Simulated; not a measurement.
## CaH2S2 (model structure) sheet: optical absorption

A sheet has no bulk dielectric constant, so the results for CaH2S2 (model structure) are given per area. The cell was made here by substitution or stacking, whether or not such a phase is known.

Main program and level: unnamed code; DFT, PBE, plane-wave PAW, default files, scalar-relativistic, independent-particle optical response without local fields.

## (1) Set-up

The cell holds 5 atoms: 1 Ca, 2 S and 2 H. Cell: a = 4.603 Å, b = 4.603 Å, c = 30.666 Å, α = 90.0°, β = 90.0°, γ = 60.0°. All O replaced by S in a single layer of CaH2O2. Vacuum lies along c. The height across the vacuum is the one that the program set for its solve, not the one typed.

## (2) Relaxation

The structure was built or cut out here, so it is relaxed before any spectrum is computed.

This step: DFT, PBE, plane-wave PAW, default files, scalar-relativistic, relaxation.

The input, input.yaml:

```yaml
crystal:
  lattice:
    - [4.60322606, 0.0, 0.0]
    - [2.30161303, 3.98651071, 0.0]
    - [0.0, 0.0, 18.88545421]
  atoms:
    - { symbol: Ca, position: [0.66666667, 0.66666667, 0.53845153] }
    - { symbol: S, position: [0.0, 0.0, 0.47063295] }
    - { symbol: S, position: [0.33333333, 0.33333333, 0.59088769] }
    - { symbol: H, position: [0.0, 0.0, 0.40911231] }
    - { symbol: H, position: [0.33333333, 0.33333333, 0.52889497] }
  periodic: [true, true, false]
kpoints:
  mp_grid: { grid: [7, 7, 1] }
scf:
  occupations: { method: fermi_dirac, width: 0.05 }
hamiltonian:
  xc: pbe
  pseudopotentials: { kind: paw }
output:
  forces: true
  stress: true
relax:
  f_tol: 0.02
  max_steps: 50
  cell: {}
```

Started as:

```bash
$ dft run input.yaml --threads 4 --pin off --max-ram 8192MiB --backend cpu --events-out ev --progress --plain --runs-dir out
```

Numbers of over 12 decimals in the logs are rounded to 6 here.

The program printed:

```text
Warning: crystal.periodic: the lattice vector that does not repeat stood 0.000° off the slab's normal, 18.885 Å along it as the deck builds it. The run solves the slab on a vector along the normal, 30.666 Å long, with every atom where it was (on the deck's vector they left 15.45 Å outside them, and the widest stretch free of ions among them is 1.16 Å). A fractional position that the run reports is one of the run's ce [...]
crystal.periodic: the lattice vector that does not repeat stood 0.000° off the slab's normal, 18.885 Å along it as the deck builds it. The run solves the slab on a vector along the normal, 30.666 Å long, with every atom where it was (on the deck's vector they left 15.45 Å outside them, and the widest stretch free of ions among them is 1.16 Å). A fractional position that the run reports is one of the run's cell, which [...]
Engine: dft, x86_64-unknown-linux-gnu
Pseudopotentials: kind: paw
Pseudopotential: Ca, paw, valence charge 10, recommended cutoff 420 eV (normal), Ca.paw
Pseudopotential: S, paw, valence charge 6, recommended cutoff 420 eV (normal), S.paw
Pseudopotential: H, paw, valence charge 1, recommended cutoff 420 eV (normal), H.paw
Functional definition: PBE
  parameter kappa = 0.804
  parameter beta = 0.066725
  exchange = pbe_x(kappa = kappa, mu = beta*pi^2/3)
  correlation = pbe_c(beta = beta)
Crystal: 5 atoms, lattice volume = 562.743 Å³
Basis set: ecut = 420 eV, 11089 PW (Γ), exchange–correlation on 64×64×432 points (8 copies of the dense FFT grid, shifted against one another)
Bands: 17, of which v1, the nominal top of the filled ones, is band 12 counted from 1 (11 counted from 0)
Symmetry: 6 space group operations
Space group: P3m1 (ITA 156), of the structure as read, at distance tolerance 8.3e-5 Å
k-points: 8 of 49 (time reversal used)
Non-local potential: Ca, projectors of the file, l = 0: 3, l = 1: 2, l = 2: 2
Non-local potential: S, projectors of the file, l = 0: 2, l = 1: 2, l = 2: 2
Non-local potential: H, projectors of the file, l = 0: 2, l = 1: 1
PAW form: soft (Blöchl's): semilocal exchange-correlation on the pseudo side does not see the compensation charge
PAW one-centre angular grid: Ca, 110 points (default); XC on 64 Gauss nodes
PAW one-centre angular grid: S, 110 points (default); XC on 64 Gauss nodes
PAW one-centre angular grid: H, 110 points (default); XC on 64 Gauss nodes
Initial density: superposition of atomic densities (neutral atoms: chi_scale 0, normalization atom), corrected by the library's trained network
Initial wavefunctions: pseudopotential atomic-orbital guess
Functional: x = pbe(κ = 0.804, μ = 0.219515), c = pbe(β = 0.066725)
SCF iter   1: F=—  HF=-3655.668176 eV  |F-HF|=—  |Δ(HF+E_count)|=         —  Δρ=9.86e-4  dr2=3.95e-2  ethr=1.77e-3  ⟨swp⟩=19.2  Hψ=1667  notcnv=0
preconditioner: auto → Resta (q_TF=auto, 1.613 Å⁻¹)  ε∞=1.4  [insulator: Δε(μ)=3.805 eV  Ē_g=9.844 eV  σ=0.050 eV  W_gap=1.00  n_scr=32 (ndim 8)  ℏωp=6.3 eV  f_vac=0.798  D(μ)=0.00/eV (n_scr^D=0)  ε∞_Penn≈1.4  vacuum switching on, ρ_ref=7.0e-3 e/Å³]
SCF iter   2: F=—  HF=-3655.660152 eV  |F-HF|=—  |Δ(HF+E_count)|=   8.02e-3  Δρ=9.05e-4  dr2=8.04e-3  ethr=1.64e-4  ⟨swp⟩=4.0  Hψ=340  notcnv=0  defer=8
SCF iter   3: F=—  HF=-3655.659307 eV  |F-HF|=—  |Δ(HF+E_count)|=   8.45e-4  Δρ=3.30e-4  dr2=1.14e-3  ethr=3.35e-5  ⟨swp⟩=3.5  Hψ=258  notcnv=0  defer=8
SCF iter   4: F=—  HF=-3655.660016 eV  |F-HF|=—  |Δ(HF+E_count)|=   7.09e-4  Δρ=1.02e-4  dr2=1.05e-4  ethr=4.74e-6  ⟨swp⟩=2.4  Hψ=209  notcnv=0  defer=8
SCF iter   5: F=—  HF=-3655.660120 eV  |F-HF|=—  |Δ(HF+E_count)|=   1.04e-4  Δρ=2.69e-5  dr2=4.22e-6  ethr=4.36e-7  ⟨swp⟩=2.9  Hψ=260  notcnv=0  defer=8
SCF iter   6: F=—  HF=-3655.660144 eV  |F-HF|=—  |Δ(HF+E_count)|=   2.42e-5  Δρ=7.33e-6  dr2=3.15e-7  ethr=1.76e-8  ⟨swp⟩=3.2  Hψ=263  notcnv=0  defer=8
SCF iter   7: F=-3655.660144 eV  HF=-3655.660144 eV  |F-HF|=4.28e-8  |Δ(HF+E_count)|=   1.86e-7  Δρ=2.43e-6  dr2=4.85e-8  ethr=4.17e-10  ⟨swp⟩=6.0  Hψ=575  notcnv=0
SCF 1 converged in 7 iterations: F = -3655.660144 eV  dr2 = 4.85e-8
  greatest PAW one-centre occupation: 0.995 electrons in one spin orbital (limit 2), on the Ca atom at site 0 (counted from 0), in its partial waves of l = 0
relax step   1: F+E_penalty+E_count = -3655.66014425 eV  Δ(F+E_penalty+E_count) = +0.000e0 eV  max|allowed force component| = 7.869e0 eV/Å  Δτ_max = 0.0000 Å  P = +0.135 N/m  Ω = 562.743 Å³  fix = [c, alpha, beta]  reactions: c +0.000 N/m  (7 SCF iters, dr2 threshold 1.00e-7 eV, accepted)
Crystal: 5 atoms, lattice volume = 560.947 Å³
Basis set: ecut = 420 eV, 11053 PW (Γ), exchange–correlation on 64×64×432 points (8 copies of the dense FFT grid, shifted against one another)
Initial density: handed on by an earlier stage of this run
Initial wavefunctions: those handed on with the density
iter 1 solved again at ethr=1.82e-3 eV; its pass at ethr=3.10e-3 eV (dr2=4.36e-1 eV) is discarded
SCF iter   1: F=—  HF=-3656.769356 eV  |F-HF|=—  |Δ(HF+E_count)|=         —  Δρ=9.81e-3  dr2=4.35e-1  ethr=1.82e-3  ⟨swp⟩=1.0  Hψ=1111  notcnv=0
preconditioner: auto → Resta (q_TF=auto, 1.614 Å⁻¹)  ε∞=1.4  [insulator: Δε(μ)=3.872 eV  Ē_g=9.509 eV  σ=0.050 eV  W_gap=1.00  n_scr=32 (ndim 8)  ℏωp=6.3 eV  f_vac=0.785  D(μ)=0.00/eV (n_scr^D=0)  ε∞_Penn≈1.4  vacuum switching on, ρ_ref=6.6e-3 e/Å³]
SCF iter   2: F=—  HF=-3656.680503 eV  |F-HF|=—  |Δ(HF+E_count)|=   8.89e-2  Δρ=3.73e-3  dr2=6.07e-2  ethr=1.81e-3  ⟨swp⟩=3.0  Hψ=298  notcnv=0  defer=2
SCF iter   3: F=—  HF=-3656.670294 eV  |F-HF|=—  |Δ(HF+E_count)|=   1.02e-2  Δρ=1.94e-3  dr2=1.20e-2  ethr=2.53e-4  ⟨swp⟩=3.9  Hψ=313  notcnv=0  defer=8
SCF iter   4: F=—  HF=-3656.669562 eV  |F-HF|=—  |Δ(HF+E_count)|=   7.32e-4  Δρ=4.40e-4  dr2=1.20e-3  ethr=4.99e-5  ⟨swp⟩=2.2  Hψ=210  notcnv=0  defer=8
SCF iter   5: F=—  HF=-3656.669506 eV  |F-HF|=—  |Δ(HF+E_count)|=   5.61e-5  Δρ=1.11e-4  dr2=7.46e-5  ethr=5.00e-6  ⟨swp⟩=2.0  Hψ=178  notcnv=0  defer=8
SCF iter   6: F=—  HF=-3656.669652 eV  |F-HF|=—  |Δ(HF+E_count)|=   1.46e-4  Δρ=2.41e-5  dr2=4.48e-6  ethr=3.11e-7  ⟨swp⟩=2.1  Hψ=198  notcnv=0  defer=8
SCF iter   7: F=-3656.669653 eV  HF=-3656.669653 eV  |F-HF|=7.66e-8  |Δ(HF+E_count)|=   1.21e-6  Δρ=6.57e-6  dr2=2.29e-7  ethr=2.08e-9  ⟨swp⟩=6.4  Hψ=595  notcnv=0
SCF 2 converged in 7 iterations: F = -3656.669653 eV  dr2 = 2.29e-7
[...]
SCF iter   2: F=—  HF=-3656.910832 eV  |F-HF|=—  |Δ(HF+E_count)|=   2.61e-2  Δρ=1.89e-3  dr2=1.14e-2  ethr=4.76e-4  ⟨swp⟩=3.5  Hψ=260  notcnv=0
SCF iter   3: F=—  HF=-3656.909434 eV  |F-HF|=—  |Δ(HF+E_count)|=   1.40e-3  Δρ=9.24e-4  dr2=2.13e-3  ethr=4.75e-5  ⟨swp⟩=2.5  Hψ=258  notcnv=0
SCF iter   4: F=—  HF=-3656.909547 eV  |F-HF|=—  |Δ(HF+E_count)|=   1.13e-4  Δρ=1.16e-4  dr2=9.85e-5  ethr=8.87e-6  ⟨swp⟩=2.9  Hψ=210  notcnv=0
SCF iter   5: F=—  HF=-3656.909623 eV  |F-HF|=—  |Δ(HF+E_count)|=   7.63e-5  Δρ=4.38e-5  dr2=2.29e-5  ethr=4.10e-7  ⟨swp⟩=2.9  Hψ=243  notcnv=0
SCF iter   6: F=—  HF=-3656.909624 eV  |F-HF|=—  |Δ(HF+E_count)|=   5.06e-7  Δρ=2.16e-5  dr2=5.88e-6  ethr=9.56e-8  ⟨swp⟩=2.5  Hψ=206  notcnv=0
SCF iter   7: F=-3656.909623 eV  HF=-3656.909623 eV  |F-HF|=2.77e-9  |Δ(HF+E_count)|=   6.74e-7  Δρ=5.23e-6  dr2=1.94e-7  ethr=2.08e-9  ⟨swp⟩=4.5  Hψ=638  notcnv=0
SCF 3 converged in 7 iterations: F = -3656.909623 eV  dr2 = 1.94e-7
relax step   3: F+E_penalty+E_count = -3656.90962309 eV  Δ(F+E_penalty+E_count) = -2.400e-1 eV  max|allowed force component| = 8.584e-1 eV/Å  Δτ_max = 0.1241 Å  P = -0.228 N/m  Ω = 559.035 Å³  energy of the carried Pulay correction = +2.727e-4 eV  fix = [c, alpha, beta]  reactions: c -0.000 N/m  (7 SCF iters, dr2 threshold 5.00e-7 eV, accepted)
[...]
relax step   4: F+E_penalty+E_count = -3656.94133734 eV  Δ(F+E_penalty+E_count) = -3.171e-2 eV  max|allowed force component| = 2.968e-1 eV/Å  Δτ_max = 0.1301 Å  P = -0.554 N/m  Ω = 548.094 Å³  energy of the carried Pulay correction = +1.088e-3 eV  fix = [c, alpha, beta]  reactions: c -0.000 N/m  (7 SCF iters, dr2 threshold 5.00e-7 eV, accepted)
[...]
relax step   5: F+E_penalty+E_count = -3656.95114825 eV  Δ(F+E_penalty+E_count) = -9.811e-3 eV  max|allowed force component| = 5.887e-2 eV/Å  Δτ_max = 0.0369 Å  P = -0.304 N/m  Ω = 546.648 Å³  energy of the carried Pulay correction = +1.197e-3 eV  fix = [c, alpha, beta]  reactions: c -0.000 N/m  (7 SCF iters, dr2 threshold 5.00e-7 eV, accepted)
[...]
relax step   6: F+E_penalty+E_count = -3656.95327085 eV  Δ(F+E_penalty+E_count) = -2.123e-3 eV  max|allowed force component| = 3.720e-2 eV/Å  Δτ_max = 0.0070 Å  P = -0.155 N/m  Ω = 542.998 Å³  energy of the carried Pulay correction = +1.473e-3 eV  fix = [c, alpha, beta]  reactions: c -0.000 N/m  (5 SCF iters, dr2 threshold 2.17e-7 eV, accepted)
[...]
relax step   7: F+E_penalty+E_count = -3656.95447739 eV  Δ(F+E_penalty+E_count) = -1.207e-3 eV  max|allowed force component| = 5.320e-2 eV/Å  Δτ_max = 0.0077 Å  P = -0.031 N/m  Ω = 538.755 Å³  energy of the carried Pulay correction = +1.797e-3 eV  fix = [c, alpha, beta]  reactions: c -0.000 N/m  (6 SCF iters, dr2 threshold 8.65e-8 eV, accepted)
[...]
relax step   8: F+E_penalty+E_count = -3656.95471846 eV  Δ(F+E_penalty+E_count) = -2.411e-4 eV  max|allowed force component| = 8.807e-3 eV/Å  Δτ_max = 0.0047 Å  P = -0.000 N/m  Ω = 537.443 Å³  energy of the carried Pulay correction = +1.897e-3 eV  fix = [c, alpha, beta]  reactions: c -0.000 N/m  (5 SCF iters, dr2 threshold 1.77e-7 eV, accepted)
Initial wavefunctions: pseudopotential atomic-orbital guess (no wavefunctions were taken with the density)
iter 1 solved again at ethr=5.20e-6 eV; its pass at ethr=3.10e-3 eV (dr2=1.25e-3 eV) is discarded
SCF iter   1: F=—  HF=-3656.953380 eV  |F-HF|=—  |Δ(HF+E_count)|=         —  Δρ=3.40e-5  dr2=7.31e-7  ethr=5.20e-6  ⟨swp⟩=4.0  Hψ=2080  notcnv=0
eigensolver tolerance schedule: the retry pair's looser diagonalisation over-reported the residual by 1708.52 of it (diagonalisation noise at an unbounded share of the residual, at the tolerance the schedule requests for it); recorded, not acted on — ethr = c·dr2/N_el stays at c = 1.0e-1
preconditioner: auto → Resta (q_TF=auto, 1.625 Å⁻¹)  ε∞=1.5  [insulator: Δε(μ)=3.920 eV  Ē_g=9.479 eV  σ=0.050 eV  W_gap=1.00  n_scr=20 (ndim 8)  ℏωp=6.4 eV  f_vac=0.784  D(μ)=0.00/eV (n_scr^D=0)  ε∞_Penn≈1.5  vacuum switching on, ρ_ref=6.5e-3 e/Å³]
SCF iter   2: F=—  HF=-3656.953500 eV  |F-HF|=—  |Δ(HF+E_count)|=   1.20e-4  Δρ=1.69e-5  dr2=1.76e-7  ethr=3.04e-9  ⟨swp⟩=4.1  Hψ=372  notcnv=0
SCF iter   3: F=—  HF=-3656.953501 eV  |F-HF|=—  |Δ(HF+E_count)|=   9.38e-7  Δρ=3.74e-6  dr2=1.37e-7  ethr=7.34e-10  ⟨swp⟩=2.1  Hψ=211  notcnv=0
SCF iter   4: F=—  HF=-3656.953501 eV  |F-HF|=—  |Δ(HF+E_count)|=   1.21e-9  Δρ=6.86e-7  dr2=2.07e-9  ethr=5.70e-10  ⟨swp⟩=2.0  Hψ=183  notcnv=0
SCF iter   5: F=—  HF=-3656.953501 eV  |F-HF|=—  |Δ(HF+E_count)|=  8.26e-10  Δρ=1.88e-7  dr2=1.54e-10  ethr=8.64e-12  ⟨swp⟩=3.5  Hψ=275  notcnv=0
SCF iter   6: F=-3656.953501 eV  HF=-3656.953501 eV  |F-HF|=2.05e-11  |Δ(HF+E_count)|=  1.85e-10  Δρ=5.93e-8  dr2=1.46e-11  ethr=1.00e-12  ⟨swp⟩=8.2  Hψ=770  notcnv=0
SCF 9 converged in 6 iterations: F = -3656.953501 eV  dr2 = 1.46e-11
relax step   9: F+E_penalty+E_count = -3656.95350065 eV  Δ(F+E_penalty+E_count) = +1.218e-3 eV  max|allowed force component| = 8.571e-3 eV/Å  Δτ_max = 0.0000 Å  P = -0.018 N/m  Ω = 537.443 Å³  fix = [c, alpha, beta]  reactions: c -0.000 N/m  stress off target by 1.76e-2 N/m on what of the cell is left free  SCF on the basis re-selected at this cell (its energy is not comparable with the rows above)  (6 SCF iters)
basis re-selected at this cell: Δ(F+E_penalty+E_count) = +1.218e-3 eV, ΔP = -0.017 N/m vs the last step (what re-selecting the basis moved, of the pressure what is left beyond the Pulay correction that the steps carried, after the strain that the cell walked since its last selection, with what the two solves' SCF thresholds leave and, on support functions, any second-order correction that the steps lacked; it is no m [...]
SCF converged after 6 iterations
Free energy (F): -3656.953501 eV
Harris-Foulkes:  -3656.953501 eV  (|F-HF|=2.05e-11)
Internal energy: -3656.953501 eV  (E = F + TS)
E sigma→0 (E₀):  -3656.953501 eV
Fermi energy:    -3.745806 eV
--- Per-component energies (eV) ---
  E_band       = -408.921516
  E_kinetic    = 518.006565
  E_local      = -19963.822043  (includes V_loc(G=0)·N_el)
  E_nonlocal   = 123.466564
  E_hartree    = 9679.213567
  E_xc         = -349.612392
  E_vxc        = -369.294831  (∫ρ·V_xc dr)
  E_paw        = -2060.022679  (= ΣΔE_a)
  E_vpaw       = -75.702377  (= ΣTr[D̂ρ^β])
  E_aug_tail   = -0.002391  (compensation charges beyond the density's cutoff)
  E_ewald      = 8395.819308
  E_smearing   = -0.000000  (= −TS)
  E_closure    = -0.000000  (closes the sum)
  Σ components = -3656.953501   (vs F -3656.953501, Δ=0.00e0)
--- Forces (eV/Å), atoms counted from 1 ---
  atom   1  Ca     0.00000000    -0.00000000    -0.00857264
  atom   2  S     -0.00000000     0.00000000     0.00367616
  atom   3  S      0.00000000    -0.00000000     0.00789754
  atom   4  H     -0.00000000     0.00000000    -0.00316128
  atom   5  H      0.00000000    -0.00000000     0.00015388
  max |Σ_I F_I| component: 6.34e-6 eV/Å
--- 2D stress c σ (N/m, compression-positive) ---
       -0.017552       0.000000       0.000000
        0.000000      -0.017552      -0.000000
        0.000000      -0.000000      -0.000000
  P = ½ c Tr σ = -0.0176 N/m
--- Relaxed structure (8 steps of the walk, 8 accepted, 1 SCFs on fresh bases) ---
  F+E_penalty+E_count = -3656.95350065 eV   max|allowed force component| = 8.571e-3 eV/Å   (the final SCF, on the basis selected at the relaxed cell)
  cell:  # Å, volume = 537.4433 Å³
    - [4.498562, -7.746692391427558e-18, 0]
    - [2.249281, 3.895869, 0]
    - [0, 0, 30.665821]
  atoms:
    - { symbol: Ca, position: [0.666667, 0.666667, 0.332405] }
    - { symbol: S, position: [2.1867795974774276e-17, -2.590520391481349e-17, 0.287654] }
    - { symbol: S, position: [0.333333, 0.333333, 0.371929] }
    - { symbol: H, position: [1.8843051773410056e-17, -2.5905203914813463e-17, 0.243632] }
    - { symbol: H, position: [0.333333, 0.333333, 0.327386] }
```

It took 22 s on 4 threads of AMD EPYC 7R43, shared host; peak memory 0.78 GiB.

With the open boundary the program solves in a cell lengthened to 30.7 Å along the normal; volumes below are of that cell.

Step by step:

| step | energy less that of the first step (eV) | largest force component (eV/Å) | volume (Å³) |
| --- | --- | --- | --- |
| 1 | 0.0000 | 7.8695 | 562.74 |
| 2 | -1.0095 | 3.1079 | 560.95 |
| 3 | -1.2495 | 0.8584 | 559.03 |
| 4 | -1.2812 | 0.2968 | 548.09 |
| 5 | -1.2910 | 0.0589 | 546.65 |
| 6 | -1.2931 | 0.0372 | 543.00 |
| 7 | -1.2943 | 0.0532 | 538.75 |
| 8 | -1.2946 | 0.0088 | 537.44 |
| 9* | -1.2934 | 0.0086 | 537.44 |

Relaxation steps marked * repeat the geometry before them on a plane-wave basis chosen anew for their cell, so energy and pressure can jump there.

The run keeps the 6 symmetry operations that it works with, so distortions that break them were not tested.

| cell as run | before | after | change |
| --- | --- | --- | --- |
| a (Å) | 4.603 | 4.499 | -2.3 % |
| b (Å) | 4.603 | 4.499 | -2.3 % |

The atoms that moved most (Å, along periodic axes as changes of fractional coordinates times the final cell, across vacuum about the mean position):

| atom | dx | dy | dz | length |
| --- | --- | --- | --- | --- |
| H4 | 0.000 | 0.000 | -0.255 | 0.255 |
| S3 | 0.000 | 0.000 | 0.246 | 0.246 |
| S2 | 0.000 | 0.000 | -0.067 | 0.067 |
| H5 | 0.000 | 0.000 | 0.051 | 0.051 |
| Ca1 | 0.000 | 0.000 | 0.025 | 0.025 |

Final coordinates:

```cif
data_structure
_symmetry_space_group_name_H-M 'P 1'
_symmetry_Int_Tables_number 1
_cell_length_a 4.4986
_cell_length_b 4.4986
_cell_length_c 30.6658
_cell_angle_alpha 90.000
_cell_angle_beta 90.000
_cell_angle_gamma 60.000
_cell_volume 537.44
loop_
_atom_site_label
_atom_site_type_symbol
_atom_site_fract_x
_atom_site_fract_y
_atom_site_fract_z
_atom_site_occupancy
Ca1 Ca 0.66667 0.66667 0.33241 1
S2 S 0.00000 0.00000 0.28765 1
S3 S 0.33333 0.33333 0.37193 1
H4 H 0.00000 0.00000 0.24363 1
H5 H 0.33333 0.33333 0.32739 1
```

The relaxation ends with a largest force component of 0.0086 eV/Å.

(Continued in part 2 of 2.)

[Logs are printed without paths, hosts, clocks, repeated set-up lines and the standing remarks that a program may print on its own settings, such as how far it seeks lower states.]

[Hosts, paths, dates, database ids (printed as entryN), source tags and the programs' standing remarks are cut or masked in the printed files.]
